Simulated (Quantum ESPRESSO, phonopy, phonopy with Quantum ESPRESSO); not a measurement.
# Grüneisen parameters and expansion of ZrO2 (Fm-3m), part 2 of 2

Wanted: mode Grüneisen parameters of ZrO2 and a free-energy fit over volumes.

Quantum ESPRESSO 7.5; DFT LDA, scalar-relativistic, plane waves, PseudoDojo norm-conserving pseudopotentials.

So far. Step 13 (Self-consistent run, V/V0 0.985): The run ends at a pressure of 4.21 GPa. Step 14 (Born charges and dielectric tensor): The Born charges sum to zero within 1.9e-4 e; the rest is removed before use. Acoustic frequencies in this log differ from zero by the error of the sum rule, which ph.x does not impose.

The database entry behind the starting cell differs from later determinations by our own check (about 0.5 % short), so it need not match the best structure at ambient conditions.

## Step 15: A displaced supercell

System of this step: ZrO2. Symmetry: Imm2, No. 44, orthorhombic system. Conventional cell: a = 7.070 Å, b = 9.998 Å, c = 7.070 Å, α = 90.00°, β = 90.00°, γ = 90.00°. Nearest to Zr lie 8 O at 2.15 to 2.18 Å. Nearest to Zr lie 8 O at 2.16 Å. Nearest to O lie 4 Zr at 2.15 to 2.16 Å. Farther neighbours and most contacts between anions are not listed.

disp-00001.in reads:

```
&CONTROL
  calculation = 'scf'
  prefix      = 'x'
  outdir      = './tmp'
  pseudo_dir  = './pseudo'
  tprnfor     = .true.
  disk_io     = 'none'
/
&SYSTEM
  ibrav       = 0
  nat         = 24
  ntyp        = 2
  ecutwfc     = 84.0
  occupations = 'fixed'
  nbnd        = 98
/
&ELECTRONS
  conv_thr         = 1.0d-11
  mixing_beta      = 0.7
  electron_maxstep = 100
/
ATOMIC_SPECIES
 Zr     91.2240  Zr.upf
 O      15.9990  O.upf
CELL_PARAMETERS angstrom
     0.000000000    4.998918371    4.998918371
     4.998918371    0.000000000    4.998918371
     4.998918371    4.998918371    0.000000000
ATOMIC_POSITIONS crystal
 Zr     0.002829039   0.000000000   0.000000000
 Zr     0.500000000   0.000000000   0.000000000
 Zr     0.000000000   0.500000000   0.000000000
 Zr     0.500000000   0.500000000   0.000000000
 Zr     0.000000000   0.000000000   0.500000000
 Zr     0.500000000   0.000000000   0.500000000
 Zr     0.000000000   0.500000000   0.500000000
 Zr     0.500000000   0.500000000   0.500000000
 O      0.125000000   0.125000000   0.125000000
 O      0.625000000   0.125000000   0.125000000
 O      0.125000000   0.625000000   0.125000000
 O      0.625000000   0.625000000   0.125000000
 O      0.125000000   0.125000000   0.625000000
 O      0.625000000   0.125000000   0.625000000
 O      0.125000000   0.625000000   0.625000000
 O      0.625000000   0.625000000   0.625000000
 O      0.375000000   0.375000000   0.375000000
 O      0.875000000   0.375000000   0.375000000
 O      0.375000000   0.875000000   0.375000000
 O      0.875000000   0.875000000   0.375000000
 O      0.375000000   0.375000000   0.875000000
 O      0.875000000   0.375000000   0.875000000
 O      0.375000000   0.875000000   0.875000000
 O      0.875000000   0.875000000   0.875000000
K_POINTS automatic
 3 3 3 0 0 0
```

Run with:

```console
OMP_NUM_THREADS=1 mpirun -n 4 pw.x -nk 4 -in disp-00001.in > disp-00001.out
```

Elapsed: 4.5 min, on 4 MPI ranks of Arm Neoverse V1, shared host; 18 min of CPU time.

## Step 16: Lattice dynamics at this volume, V/V0 0.985

This step: DFT LDA, scalar-relativistic, plane waves, PseudoDojo norm-conserving pseudopotentials (phonopy with Quantum ESPRESSO 4.10.0 / 7.5).

Wall time 7.1 min (8 threads).

Phonopy, LO-TO term from ph.x's tensors. Phonon branches along the path, in cm⁻¹:

| point | branch 1 | branch 2 | branch 3 | branch 4 | branch 5 | branch 6 | branch 7 | branch 8 | branch 9 |
| --- | --- | --- | --- | --- | --- | --- | --- | --- | --- |
| Γ | 0 | 0 | 0 | 282 | 282 | 596 | 596 | 596 | 679 |
| halfway | 111 | 111 | 266 | 313 | 313 | 414 | 593 | 593 | 694 |
| X | -177 | 148 | 148 | 335 | 335 | 367 | 578 | 578 | 708 |
| halfway | -136 | 149 | 170 | 340 | 343 | 358 | 574 | 581 | 699 |
| U | 118 | 150 | 215 | 312 | 366 | 377 | 560 | 591 | 676 |
| jump to K | 118 | 150 | 215 | 312 | 366 | 378 | 560 | 591 | 676 |
| halfway | 138 | 140 | 231 | 302 | 428 | 507 | 513 | 607 | 644 |
| Γ | 0 | 0 | 0 | 282 | 282 | 596 | 596 | 596 | 679 |
| halfway | 117 | 117 | 198 | 362 | 362 | 559 | 559 | 562 | 645 |
| L | 133 | 133 | 281 | 423 | 423 | 526 | 530 | 530 | 608 |
| halfway | 145 | 212 | 273 | 327 | 335 | 468 | 516 | 622 | 629 |
| W | 154 | 214 | 224 | 270 | 270 | 487 | 487 | 645 | 648 |
| halfway | -81 | 151 | 189 | 308 | 338 | 391 | 555 | 599 | 690 |
| X | -177 | 148 | 148 | 335 | 335 | 367 | 578 | 578 | 708 |

The lowest frequency on the path is -177 cm⁻¹, so the cell is unstable here and gives no valid free energy. The highest zone-centre mode (no LO–TO term) moved by +2.3 % for a volume change of -1.5 %.

The time given is that of the 2 pw.x runs on displaced cells behind this step.

## Step 17: Ground state at this cell, V/V0 1.03

This step: DFT LDA, scalar-relativistic, plane waves, PseudoDojo norm-conserving pseudopotentials (Quantum ESPRESSO 7.5).

System of this step: ZrO2. Symmetry: Fm-3m, No. 225, cubic system. The conventional cell has a = 5.074 Å, b = 5.074 Å, c = 5.074 Å, α = 90.00°, β = 90.00°, γ = 90.00°. Nearest to Zr lie 8 O at 2.20 Å. Nearest to O lie 4 Zr at 2.20 Å. Farther neighbours and most contacts between anions are not listed.

scf.in reads:

```
&CONTROL
  calculation = 'scf'
  prefix      = 'x'
  outdir      = './tmp'
  pseudo_dir  = './pseudo'
  tprnfor     = .true.
  tstress     = .true.
/
&SYSTEM
  ibrav       = 0
  nat         = 3
  ntyp        = 2
  ecutwfc     = 84.0
  occupations = 'fixed'
  nbnd        = 14
/
&ELECTRONS
  conv_thr         = 1.0d-12
  mixing_beta      = 0.7
  electron_maxstep = 100
/
ATOMIC_SPECIES
 Zr     91.2240  Zr.upf
 O      15.9990  O.upf
CELL_PARAMETERS angstrom
     0.000000000    2.536956657    2.536956657
     2.536956657    0.000000000    2.536956657
     2.536956657    2.536956657    0.000000000
ATOMIC_POSITIONS crystal
 Zr     0.000000000   0.000000000   0.000000000
 O      0.250000000   0.250000000   0.250000000
 O      0.750000000   0.750000000   0.750000000
K_POINTS automatic
 8 8 8 0 0 0
```

Run with:

```console
OMP_NUM_THREADS=1 mpirun -n 8 pw.x -nk 8 -in scf.in > scf.out
```

Elapsed: 5.7 s, on 8 MPI ranks; 45 s of CPU time.

The run ends at a pressure of -7.56 GPa.

## Step 18: Zone-centre response

ph.in reads:

```
phonons
&INPUTPH
  prefix = 'x'
  outdir = './tmp'
  fildyn = 'x.dyn'
  tr2_ph = 1.0d-18
  epsil  = .true.
/
0.000000000 0.000000000 0.000000000
```

scf.in is that of step 17.

Run with:

```console
OMP_NUM_THREADS=1 mpirun -n 8 ph.x -nk 8 -in ph.in > ph.out
```

Run time: 98 s. Hardware: 8 MPI ranks.

The Born charges sum to zero within 2.1e-4 e; the rest is removed before use. Acoustic frequencies in this log differ from zero by the error of the sum rule, which ph.x does not impose.

## Step 19: Forces on a displaced cell

System of this step: ZrO2. It takes space group Imm2 (No. 44, orthorhombic). The conventional cell has a = 7.176 Å, b = 10.148 Å, c = 7.176 Å, α = 90.00°, β = 90.00°, γ = 90.00°. Nearest to Zr lie 8 O at 2.18 to 2.21 Å. Nearest to Zr lie 8 O at 2.20 Å. Zr has 8 O at 2.20 Å nearest. Nearest to O lie 4 Zr at 2.18 to 2.20 Å. Farther neighbours and most contacts between anions are not listed.

disp-00001.in, as its differences from that of step 15:

```diff
@@ -25,7 +25,7 @@
 CELL_PARAMETERS angstrom
-     0.000000000    4.998918371    4.998918371
-     4.998918371    0.000000000    4.998918371
-     4.998918371    4.998918371    0.000000000
+     0.000000000    5.073913314    5.073913314
+     5.073913314    0.000000000    5.073913314
+     5.073913314    5.073913314    0.000000000
 ATOMIC_POSITIONS crystal
- Zr     0.002829039   0.000000000   0.000000000
+ Zr     0.002787225   0.000000000   0.000000000
  Zr     0.500000000   0.000000000   0.000000000
```

Run with:

```console
OMP_NUM_THREADS=1 mpirun -n 4 pw.x -nk 4 -in disp-00001.in > disp-00001.out
```

It took 5.1 min on 4 MPI ranks; 20 min of CPU time.

## Step 20: Phonons, V/V0 1.03

This step: DFT LDA, scalar-relativistic, plane waves, PseudoDojo norm-conserving pseudopotentials (phonopy with Quantum ESPRESSO 4.10.0 / 7.5).

The job ended after 7.3 min (8 threads; 50 min of CPU time).

The lowest frequency on the path is -212 cm⁻¹, so the cell is unstable here and gives no valid free energy. The highest zone-centre mode (no LO–TO term) moved by -4.4 % for a volume change of +3.0 %.

The time given is that of the 2 pw.x runs on displaced cells behind this step.

## Step 21: Ground state at this cell, V/V0 0.97

This step: DFT LDA, scalar-relativistic, plane waves, PseudoDojo norm-conserving pseudopotentials (Quantum ESPRESSO 7.5).

System of this step: ZrO2. Symmetry: Fm-3m, No. 225, cubic system. Conventional cell: a = 4.973 Å, b = 4.973 Å, c = 4.973 Å, α = 90.00°, β = 90.00°, γ = 90.00°. Nearest to Zr lie 8 O at 2.15 Å. O has 4 Zr at 2.15 Å nearest. Farther neighbours and most contacts between anions are not listed.

scf.in, as its differences from that of step 18:

```diff
@@ -25,5 +25,5 @@
 CELL_PARAMETERS angstrom
-     0.000000000    2.536956657    2.536956657
-     2.536956657    0.000000000    2.536956657
-     2.536956657    2.536956657    0.000000000
+     0.000000000    2.486706621    2.486706621
+     2.486706621    0.000000000    2.486706621
+     2.486706621    2.486706621    0.000000000
 ATOMIC_POSITIONS crystal
```

Run with:

```console
OMP_NUM_THREADS=1 mpirun -n 8 pw.x -nk 8 -in scf.in > scf.out
```

Run time: 5.8 s. Hardware: 8 MPI ranks.

The run ends at a pressure of 8.79 GPa.

## Step 22: Zone-centre response

ph.in is that of step 18.

scf.in is that of step 21.

Run with:

```console
OMP_NUM_THREADS=1 mpirun -n 8 ph.x -nk 8 -in ph.in > ph.out
```

It took 97 s on 8 MPI ranks.

The Born charges sum to zero within 2.0e-4 e; the rest is removed before use. Acoustic frequencies in this log differ from zero by the error of the sum rule, which ph.x does not impose.

## Step 23: A displaced supercell

System of this step: ZrO2. The structure is orthorhombic, space group Imm2 (No. 44). The conventional cell has a = 7.033 Å, b = 9.947 Å, c = 7.033 Å, α = 90.00°, β = 90.00°, γ = 90.00°. Nearest to Zr lie 8 O at 2.14 to 2.17 Å. Nearest to Zr lie 8 O at 2.15 Å. Zr has 8 O at 2.15 Å nearest. Nearest to O lie 4 Zr at 2.14 to 2.15 Å. Farther neighbours and most contacts between anions are not listed.

disp-00001.in, as its differences from that of step 19:

```diff
@@ -25,7 +25,7 @@
 CELL_PARAMETERS angstrom
-     0.000000000    5.073913314    5.073913314
-     5.073913314    0.000000000    5.073913314
-     5.073913314    5.073913314    0.000000000
+     0.000000000    4.973413242    4.973413242
+     4.973413242    0.000000000    4.973413242
+     4.973413242    4.973413242    0.000000000
 ATOMIC_POSITIONS crystal
- Zr     0.002787225   0.000000000   0.000000000
+ Zr     0.002843547   0.000000000   0.000000000
  Zr     0.500000000   0.000000000   0.000000000
```

Run with:

```console
OMP_NUM_THREADS=1 mpirun -n 4 pw.x -nk 4 -in disp-00001.in > disp-00001.out
```

Wall time 4.7 min (4 MPI ranks).

## Step 24: Lattice dynamics at this volume, V/V0 0.97

This step: DFT LDA, scalar-relativistic, plane waves, PseudoDojo norm-conserving pseudopotentials (phonopy with Quantum ESPRESSO 4.10.0 / 7.5).

The job ended after 7.2 min (8 threads).

The lowest frequency on the path is -162 cm⁻¹, so the cell is unstable here and gives no valid free energy. The highest zone-centre mode (no LO–TO term) moved by +4.7 % for a volume change of -3.0 %.

The time given is that of the 2 pw.x runs on displaced cells behind this step.

## Step 25: Ground state at this cell, V/V0 1.05

This step: DFT LDA, scalar-relativistic, plane waves, PseudoDojo norm-conserving pseudopotentials (Quantum ESPRESSO 7.5).

System of this step: ZrO2. Symmetry: Fm-3m, No. 225, cubic system. The conventional cell has a = 5.107 Å, b = 5.107 Å, c = 5.107 Å, α = 90.00°, β = 90.00°, γ = 90.00°. Nearest to Zr lie 8 O at 2.21 Å. Nearest to O lie 4 Zr at 2.21 Å. Farther neighbours and most contacts between anions are not listed.

scf.in, as its differences from that of step 22:

```diff
@@ -25,5 +25,5 @@
 CELL_PARAMETERS angstrom
-     0.000000000    2.486706621    2.486706621
-     2.486706621    0.000000000    2.486706621
-     2.486706621    2.486706621    0.000000000
+     0.000000000    2.553271939    2.553271939
+     2.553271939    0.000000000    2.553271939
+     2.553271939    2.553271939    0.000000000
 ATOMIC_POSITIONS crystal
```

Run with:

```console
OMP_NUM_THREADS=1 mpirun -n 8 pw.x -nk 8 -in scf.in > scf.out
```

Wall time 5.7 s (8 MPI ranks).

The run ends at a pressure of -11.97 GPa.

## Step 26: Born charges and dielectric tensor

ph.in is that of step 22.

scf.in is that of step 25.

Run with:

```console
OMP_NUM_THREADS=1 mpirun -n 8 ph.x -nk 8 -in ph.in > ph.out
```

Run time: 100 s. Hardware: 8 MPI ranks.

ε∞:

```
5.83 0.00 0.00
0.00 5.83 0.00
0.00 0.00 5.83
```

The Born charges sum to zero within 2.1e-4 e; the rest is removed before use. Acoustic frequencies in this log differ from zero by the error of the sum rule, which ph.x does not impose.

## Step 27: Forces on a displaced cell

System of this step: ZrO2. The structure is orthorhombic, space group Imm2 (No. 44). The conventional cell has a = 7.222 Å, b = 10.213 Å, c = 7.222 Å, α = 90.00°, β = 90.00°, γ = 90.00°. Zr has 8 O at 2.19 to 2.23 Å nearest. Zr has 8 O at 2.21 Å nearest. Nearest to Zr lie 8 O at 2.21 Å. Nearest to O lie 4 Zr at 2.19 to 2.21 Å. Farther neighbours and most contacts between anions are not listed.

disp-00001.in, as its differences from that of step 23:

```diff
@@ -25,7 +25,7 @@
 CELL_PARAMETERS angstrom
-     0.000000000    4.973413242    4.973413242
-     4.973413242    0.000000000    4.973413242
-     4.973413242    4.973413242    0.000000000
+     0.000000000    5.106543878    5.106543878
+     5.106543878    0.000000000    5.106543878
+     5.106543878    5.106543878    0.000000000
 ATOMIC_POSITIONS crystal
- Zr     0.002843547   0.000000000   0.000000000
+ Zr     0.002769414   0.000000000   0.000000000
  Zr     0.500000000   0.000000000   0.000000000
```

Run with:

```console
OMP_NUM_THREADS=1 mpirun -n 4 pw.x -nk 4 -in disp-00001.in > disp-00001.out
```

It took 5.8 min on 4 MPI ranks.

## Step 28: Lattice dynamics at this volume, V/V0 1.05

This step: DFT LDA, scalar-relativistic, plane waves, PseudoDojo norm-conserving pseudopotentials (phonopy with Quantum ESPRESSO 4.10.0 / 7.5).

Run time: 7.9 min. Hardware: 8 threads; 55 min of CPU time.

The lowest frequency on the path is -224 cm⁻¹, so the cell is unstable here and gives no valid free energy. The highest zone-centre mode (no LO–TO term) moved by -7.2 % for a volume change of +5.0 %.

The time given is that of the 2 pw.x runs on displaced cells behind this step.

## Step 29: How the modes move with volume

This step: DFT LDA, scalar-relativistic, plane waves, PseudoDojo norm-conserving pseudopotentials (phonopy 4.10.0).

Volume series, by row:

| V/V0 | V (Å³/atom) | pressure (GPa) | E - E0 (meV/atom) | gap (eV) | zero-point energy (meV/atom) | lowest on the path (cm⁻¹) | highest at Gamma without the LO-TO term (cm⁻¹) |
| --- | --- | --- | --- | --- | --- | --- | --- |
| 0.97 | 10.25 | 8.788 | 8.543 | 3.437 | - | -161.6 | 610.3 |
| 0.985 | 10.41 | 4.211 | 2.097 | 3.397 | - | -177.1 | 596.5 |
| 1 | 10.57 | -0.02 | 0 | 3.358 | - | -190.4 | 583 |
| 1.015 | 10.73 | -3.935 | 1.934 | 3.319 | - | -202 | 569.9 |
| 1.03 | 10.89 | -7.557 | 7.596 | 3.28 | - | -212.4 | 557.1 |
| 1.05 | 11.1 | -11.97 | 20.46 | 3.228 | - | -224.4 | 540.7 |

Optical frequency at Gamma without the LO-TO term against V/V0:

| V/V0 | mode 4 (cm⁻¹) | mode 7 (cm⁻¹) |
| --- | --- | --- |
| 0.9700 | 299 | 610 |
| 0.9850 | 282 | 596 |
| 1.0000 | 265 | 583 |
| 1.0150 | 249 | 570 |
| 1.0300 | 232 | 557 |
| 1.0500 | 208 | 541 |

## Step 30: Summary of results

| Property | Result |
| --- | --- |
| lowest frequency over the volumes | -224 cm⁻¹ |

Imaginary modes appear at V/V0 = 0.97, 0.985, 1, 1.015, 1.03 and 1.05, so too few stable volumes remain for a free-energy fit. Mode Grüneisen parameters diverge near a vanishing branch and are not given. The starting cell comes from a crystallographic database, so the instability may belong to the level of theory or to the 0 K harmonic picture and not to the crystal. The supercell is small, so only a few wavevectors are exact. The supercell is small: only its own wavevectors are exact, and branches between them are interpolated and can be misplaced.

[Logs are printed without paths, hosts, clocks, repeated set-up lines and the standing remarks that a program may print on its own settings, such as how far it seeks lower states.]

[Hosts, paths, dates, database ids (printed as entryN), source tags and the programs' standing remarks are cut or masked in the printed files.]

[A step with changed settings may run another functional than the one named; its input shows which.]

[Of the runs on displaced cells, only some may be shown.]
